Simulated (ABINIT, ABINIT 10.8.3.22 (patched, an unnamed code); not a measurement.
# Ca2Ge (Fm-3m): changed settings of a GW run in ABINIT

A base run on Ca2Ge (Fm-3m), then changed inputs.

Calculated with ABINIT 10.8.3.22 (patched build); LDA and many-body steps on it, plane waves.

**1. The starting structure**

The structure is cubic, space group Fm-3m (No. 225). Conventional cell: a = 7.187 Å, b = 7.187 Å, c = 7.187 Å, α = 90.00°, β = 90.00°, γ = 90.00°. Nearest to Ca lie 4 Ge at 3.11 Å. Nearest to Ge lie 8 Ca at 3.11 Å. Farther neighbours are not listed.

The cell and positions are those that the Materials Project relaxed with its own functionals (PBE, PBE+U or r2SCAN), kept fixed.

**2. Screening, 2×2×2 mesh, 78 bands, screening to 114.3 eV**

This step: ABINIT 10.8.3.22 (patched build); RPA screening on LDA, plane waves, norm-conserving pseudopotentials.

The RPA dielectric matrix is built and inverted for each q.

run.abi

```
acell 3*1.0 Angstrom
rprim 
  -0.000000000000 3.593705330000 3.593705330000
  3.593705330000 -0.000000000000 3.593705330000
  3.593705330000 3.593705330000 -0.000000000000
ntypat 2
znucl 20 32
natom 3
typat 1 1 2
xred 
  0.750000000000 0.750000000000 0.750000000000
  0.250000000000 0.250000000000 0.250000000000
  0.000000000000 0.000000000000 0.000000000000
pp_dirpath "pseudos"
pseudos "Ca.upf, Ge.upf"
ecut 35
ngkpt 2 2 2
nshiftk 1
shiftk 0 0 0
kptopt 1
chksymbreak 0
istwfk *1
occopt 1
irdwfk 1
optdriver 3
nband 78
ecuteps 4.2
inclvkb 2
awtr 1
symchi 1
indata_prefix "in"
outdata_prefix "out"
tmpdata_prefix "tmp"
```

Run with:

```bash
$ abinit run.abi > log
```

Output:

```text
.Version 10.8.3.22 of ABINIT. v10.8.2 released Aug 2026.

 Symmetries : space group Fm -3 m (#225); Bravais cF (face-center cubic)
[... echo of the input left out ...]
== DATASET  1 ==================================================================
-   mpi_nproc: 1, omp_nthreads: -1 (-1 if OMP is not activated)

--- !DatasetInfo
iteration_state: {dtset: 1, }
dimensions: {natom: 3, nkpt: 3, mband: 78, nsppol: 1, nspinor: 1, nspden: 1, mpw: 6230, }
cutoff_energies: {ecut:  35.0, pawecutdg:  -1.0, }
electrons: {nelect:   3.40000000E+01, charge:   0.00000000E+00, occopt:   1.00000000E+00, tsmear:   1.00000000E-02, }

 SCREENING: Calculation of the susceptibility and dielectric matrices

 Based on a program developped by R.W. Godby, V. Olevano, G. Onida, and L. Reining.
 Incorporated in ABINIT by V. Olevano, G.-M. Rignanese, and M. Torrent.
.Using double precision arithmetic ; gwpc =  8

[... cell and pseudopotentials left out ...]
--------------------------------------------------------------------------------

 ==== K-mesh for the wavefunctions ====
 Number of points in the irreducible wedge :     3
[... list of points left out ...]
 Together with 48 symmetry operations and time-reversal symmetry
 yields     8 points in the full Brillouin Zone.

 ==== Q-mesh for the screening function ====
 Number of points in the irreducible wedge :     3
[... list of points left out ...]
 Together with 48 symmetry operations and time-reversal symmetry
 yields     8 points in the full Brillouin Zone.

 setmesh: FFT mesh size selected  =    36x   36x   36
          total number of points  =        46656

 vcoul_init : cutoff-mode = AUXILIARY_FUNCTION
 q-points for optical limit:   1
     1)      0.000010    0.000020    0.000030

- screening: taking advantage of time-reversal symmetry
- Maximum band index for partially occupied states nbvw = 17
- Remaining bands to be divided among processors   nbcw = 61
- Number of bands treated by each node ~61

 Number of electrons calculated from density =   34.0000; Expected =   34.0000
 average of density, n =  0.054278
 r_s =    1.6384
 omega_plasma =   22.4734 [eV]

 calculating chi0 at frequencies [eV] :
  1    0.000000E+00    0.000000E+00
  2    0.000000E+00    2.247336E+01

--------------------------------------------------------------------------------
  q-point number  1        q = ( 0.000000, 0.000000, 0.000000) [r.l.u.]
--------------------------------------------------------------------------------
[... chi0 elements left out ...]
 For q-point:  0.000010 0.000020 0.000030
  dielectric constant =  63.3077
  dielectric constant without local fields =  83.8117

  Average fulfillment of the sum rule on Im[epsilon] for q-point    1 :     46.34  [%]
[... wings left out ...]
  q-point number  2        q = ( 0.500000, 0.000000, 0.000000) [r.l.u.]
--------------------------------------------------------------------------------
[... chi0 elements left out ...]
  Average fulfillment of the sum rule on Im[epsilon] for q-point    2 :     51.71  [%]

 [... 1 further q-points ...]
```

The job ended after 19 s (1 MPI rank of Arm Neoverse V1, shared host; peak memory 0.29 GiB).

Numbers from this step:

```
ε∞ with local fields, on this mesh, along the program's q direction : 63.31
the same without local fields                                       : 83.81
plasma frequency                                                    : 22.47 eV
plane waves in the screening matrix                                 : 259
```

Local fields lower ε∞ by 24 %. On a Γ-centred mesh this coarse the value itself is usually too large, while a short band sum pulls it down.

**3. Base**

The self-energy is evaluated for the states that the input lists, and the levels follow from it, in one-shot runs by the linearised quasiparticle equation.

This step: G0W0 on LDA, plane waves, norm-conserving pseudopotentials.

Edit run.abi of step 2 so:

```diff
@@ -24,8 +24,17 @@
 irdwfk 1
-optdriver 3
+optdriver 4
 nband 78
+gwcalctyp 0
+ecutsigx 35
+symsigma 1
+nkptgw 2
+kptgw 
+  0.5000000000 0.5000000000 0.0000000000
+  0.0000000000 0.0000000000 0.0000000000
+bdgw 
+  16 19
+  15 20
 ecuteps 4.2
-inclvkb 2
-awtr 1
-symchi 1
+irdscr 1
+ppmodel 1
 indata_prefix "in"
```

Run with:

```bash
$ abinit run.abi > log
```

Output:

```text
.Version 10.8.3.22 of ABINIT. v10.8.2 released Aug 2026.

 Symmetries : space group Fm -3 m (#225); Bravais cF (face-center cubic)
[... echo of the input left out ...]
== DATASET  1 ==================================================================
-   mpi_nproc: 1, omp_nthreads: -1 (-1 if OMP is not activated)

--- !DatasetInfo
iteration_state: {dtset: 1, }
dimensions: {natom: 3, nkpt: 3, mband: 78, nsppol: 1, nspinor: 1, nspden: 1, mpw: 6230, }
cutoff_energies: {ecut:  35.0, pawecutdg:  -1.0, }
electrons: {nelect:   3.40000000E+01, charge:   0.00000000E+00, occopt:   1.00000000E+00, tsmear:   1.00000000E-02, }

 SIGMA: Calculation of the GW corrections

 Based on a program developped by R.W. Godby, V. Olevano, G. Onida, and L. Reining.
 Incorporated in ABINIT by V. Olevano, G.-M. Rignanese, and M. Torrent.
.Using double precision arithmetic ; gwpc =  8

[... cell and pseudopotentials left out ...]
--------------------------------------------------------------------------------

 ==== K-mesh for the wavefunctions ====
 Number of points in the irreducible wedge :     3
[... list of points left out ...]
 Together with 48 symmetry operations and time-reversal symmetry
 yields     8 points in the full Brillouin Zone.

 ==== Q-mesh for screening function ====
 Number of points in the irreducible wedge :     3
[... list of points left out ...]
 Together with 48 symmetry operations and time-reversal symmetry
 yields     8 points in the full Brillouin Zone.

 vcoul_init : cutoff-mode = AUXILIARY_FUNCTION
 q-points for optical limit:   1
     1)      0.000010    0.000020    0.000030
 setmesh: FFT mesh size selected  =    54x   54x   54
          total number of points  =       157464

 Number of electrons calculated from density =   34.0000; Expected =   34.0000
 average of density, n =  0.054278
 r_s =    1.6384
 omega_plasma =   22.4734 [eV]

 === KS Band Gaps ===
  >>>> For spin  1
   Minimum direct gap =   0.5482 [eV], located at k-point      :   0.5000  0.5000  0.0000
   Fundamental gap    =   0.5482 [eV], Top of valence bands at :   0.5000  0.5000  0.0000
                                       Bottom of conduction at :   0.5000  0.5000  0.0000
 SIGMA fundamental parameters:
 PLASMON POLE MODEL  1
 number of plane-waves for SigmaX                 6183
 number of plane-waves for SigmaC and W            259
 number of plane-waves for wavefunctions          6183
 number of bands                                    78
 number of independent spin polarizations            1
 number of spinorial components                      1
 number of k-points in IBZ                           3
 number of q-points in IBZ                           3
 number of symmetry operations                      48
 number of k-points in BZ                            8
 number of q-points in BZ                            8
 number of frequencies for dSigma/dE                 9
 frequency step for dSigma/dE [eV]                0.25
 number of omega for Sigma on real axis              0
 max omega for Sigma on real axis  [eV]           0.00
 zcut for avoiding poles [eV]                     0.10

 EPSILON^-1 parameters (SCR file):
 dimension of the eps^-1 matrix on file            259
 dimension of the eps^-1 matrix used               259
 number of plane-waves for wavefunctions          6183
 number of bands                                    78
 number of q-points in IBZ                           3
 number of frequencies                               2
 number of real frequencies                          1
 number of imag frequencies                          1

 matrix elements of self-energy operator (all in [eV])

 Perturbative Calculation

--- !SelfEnergy_ee
iteration_state: {dtset: 1, }
kpoint     : [   0.500,    0.500,    0.000, ]
spin       : 1
KS_gap     :    0.548
QP_gap     :    1.199
Delta_QP_KS:    0.650
data: !SigmaeeData |
     Band     E0 <VxcDFT>   SigX SigC(E0)      Z dSigC/dE  Sig(E)    E-E0       E
       16   3.440 -10.703 -12.366   1.526   0.770  -0.299 -10.808  -0.105   3.334
       17   3.440 -10.703 -12.366   1.526   0.770  -0.299 -10.808  -0.105   3.334
       18   3.988  -8.170  -3.892  -3.582   0.784  -0.276  -7.624   0.545   4.533
       19   5.084 -10.729  -5.225  -4.085   0.773  -0.293  -9.631   1.097   6.181

--- !SelfEnergy_ee
iteration_state: {dtset: 1, }
kpoint     : [   0.000,    0.000,    0.000, ]
spin       : 1
KS_gap     :    1.561
QP_gap     :    1.877
Delta_QP_KS:    0.316
data: !SigmaeeData |
     Band     E0 <VxcDFT>   SigX SigC(E0)      Z dSigC/dE  Sig(E)    E-E0       E
       15   3.044 -10.949 -11.991   1.291   0.768  -0.303 -10.758   0.191   3.235
       16   3.044 -10.949 -11.991   1.291   0.768  -0.303 -10.758   0.191   3.235
       17   3.044 -10.949 -11.991   1.291   0.768  -0.303 -10.758   0.191   3.235
       18   4.606  -9.138  -4.890  -3.601   0.783  -0.277  -8.631   0.507   5.113
       19   5.251 -11.827  -5.754  -4.260   0.768  -0.301 -10.434   1.393   6.644
       20   5.251 -11.827  -5.754  -4.260   0.768  -0.301 -10.434   1.393   6.644

== END DATASET(S) ==============================================================
================================================================================

 -outvars: echo values of variables after computation  --------
           etotal      0.0000000000E+00
            nband          78
             nkpt           3
          spgroup         225
 [... the other variables as echoed above ...]

 Calculation completed.
```

Run time: 13 s. Hardware: 1 MPI rank; peak memory 0.31 GiB.

Numbers from this step:

```yaml
g0w0_gap_on_the_points_computed: 1.199 eV
starting_gap_on_the_mesh: 0.5483 eV
k_of_the_valence_top: 0.5, 0.5, 0
k_of_the_conduction_bottom: 0.5, 0.5, 0
z_at_the_valence_top: 0.77
z_at_the_conduction_bottom: 0.784
least_direct_g0w0_gap_on_the_computed_points: 1.199 eV
```

The gap on the mesh goes from 0.55 eV to 1.20 eV, a correction of +0.65 eV.

**4. Broadening of the poles**

Edit run.abi of step 3 so:

```diff
@@ -39,2 +39,3 @@
 ppmodel 1
+zcut 0.5 eV
 indata_prefix "in"
```

Run with:

```bash
$ abinit run.abi > log
```

Output:

```text
.Version 10.8.3.22 of ABINIT. v10.8.2 released Aug 2026.

 Symmetries : space group Fm -3 m (#225); Bravais cF (face-center cubic)
[... echo of the input left out ...]
== DATASET  1 ==================================================================
-   mpi_nproc: 1, omp_nthreads: -1 (-1 if OMP is not activated)

--- !DatasetInfo
iteration_state: {dtset: 1, }
dimensions: {natom: 3, nkpt: 3, mband: 78, nsppol: 1, nspinor: 1, nspden: 1, mpw: 6230, }
cutoff_energies: {ecut:  35.0, pawecutdg:  -1.0, }
electrons: {nelect:   3.40000000E+01, charge:   0.00000000E+00, occopt:   1.00000000E+00, tsmear:   1.00000000E-02, }

 SIGMA: Calculation of the GW corrections

 Based on a program developped by R.W. Godby, V. Olevano, G. Onida, and L. Reining.
 Incorporated in ABINIT by V. Olevano, G.-M. Rignanese, and M. Torrent.
.Using double precision arithmetic ; gwpc =  8

[... cell and pseudopotentials left out ...]
--------------------------------------------------------------------------------

 ==== K-mesh for the wavefunctions ====
 Number of points in the irreducible wedge :     3
[... list of points left out ...]
 Together with 48 symmetry operations and time-reversal symmetry
 yields     8 points in the full Brillouin Zone.

 ==== Q-mesh for screening function ====
 Number of points in the irreducible wedge :     3
[... list of points left out ...]
 Together with 48 symmetry operations and time-reversal symmetry
 yields     8 points in the full Brillouin Zone.

 vcoul_init : cutoff-mode = AUXILIARY_FUNCTION
 q-points for optical limit:   1
     1)      0.000010    0.000020    0.000030
 setmesh: FFT mesh size selected  =    54x   54x   54
          total number of points  =       157464

 Number of electrons calculated from density =   34.0000; Expected =   34.0000
[...]
number of omega for Sigma on real axis              0
 max omega for Sigma on real axis  [eV]           0.00
 zcut for avoiding poles [eV]                     0.50

 EPSILON^-1 parameters (SCR file):
 dimension of the eps^-1 matrix on file            259
 dimension of the eps^-1 matrix used               259
 number of plane-waves for wavefunctions          6183
 number of bands                                    78
 number of q-points in IBZ                           3
 number of frequencies                               2
 number of real frequencies                          1
 number of imag frequencies                          1

 matrix elements of self-energy operator (all in [eV])

 Perturbative Calculation

--- !SelfEnergy_ee
iteration_state: {dtset: 1, }
kpoint     : [   0.500,    0.500,    0.000, ]
spin       : 1
KS_gap     :    0.548
QP_gap     :    1.199
Delta_QP_KS:    0.650
data: !SigmaeeData |
     Band     E0 <VxcDFT>   SigX SigC(E0)      Z dSigC/dE  Sig(E)    E-E0       E
       16   3.440 -10.703 -12.366   1.526   0.770  -0.299 -10.808  -0.105   3.334
       17   3.440 -10.703 -12.366   1.526   0.770  -0.299 -10.808  -0.105   3.334
       18   3.988  -8.170  -3.892  -3.582   0.784  -0.276  -7.624   0.545   4.533
[...]
--- !SelfEnergy_ee
iteration_state: {dtset: 1, }
kpoint     : [   0.000,    0.000,    0.000, ]
spin       : 1
KS_gap     :    1.561
QP_gap     :    1.877
Delta_QP_KS:    0.316
data: !SigmaeeData |
     Band     E0 <VxcDFT>   SigX SigC(E0)      Z dSigC/dE  Sig(E)    E-E0       E
[...]
19   5.251 -11.827  -5.754  -4.260   0.768  -0.301 -10.434   1.393   6.644
       20   5.251 -11.827  -5.754  -4.260   0.768  -0.301 -10.434   1.393   6.644

== END DATASET(S) ==============================================================
================================================================================

 -outvars: echo values of variables after computation  --------
           etotal      0.0000000000E+00
            nband          78
             nkpt           3
          spgroup         225
 [... the other variables as echoed above ...]

 Calculation completed.
```

It took 14 s on 1 MPI rank; peak memory 0.31 GiB.

Numbers from this step:

* G0W0 gap on the points computed: 1.199 eV
* starting gap on the mesh: 0.5483 eV
* k of the valence top: 0.5, 0.5, 0
* k of the conduction bottom: 0.5, 0.5, 0
* Z at the valence top: 0.77
* Z at the conduction bottom: 0.784
* least direct G0W0 gap on the computed points: 1.199 eV

Against G0W0 in ABINIT (2×2×2 mesh, 78 bands, screening to 114.3 eV, Godby-Needs plasmon pole), the gap moves by +0.000 eV.

(Part 1 of 2 ends here.)

[Paths, hosts, dates, memory and timing lines, banners, echoed tables and standing remarks are left out of the program output.]

[Logs are printed without paths, hosts, clocks, repeated set-up lines and the standing remarks that a program may print on its own settings, such as how far it seeks lower states.]

[Runs of the session that timed out or met a known fault of the program may be left out.]

[Hosts, paths, dates, database ids (printed as entryN), source tags and the programs' standing remarks are cut or masked in the printed files.]

[G0W0 gaps are taken among the corrected bands and points alone; a level outside them can change the order at an edge.]

[Where the unnamed code stands beside ABINIT at settings called matched, ABINIT's density can come from a denser mesh and the files from another edition; pairs whose starting gaps differed by over 0.03 eV were left out, so agreement reads better than it is.]
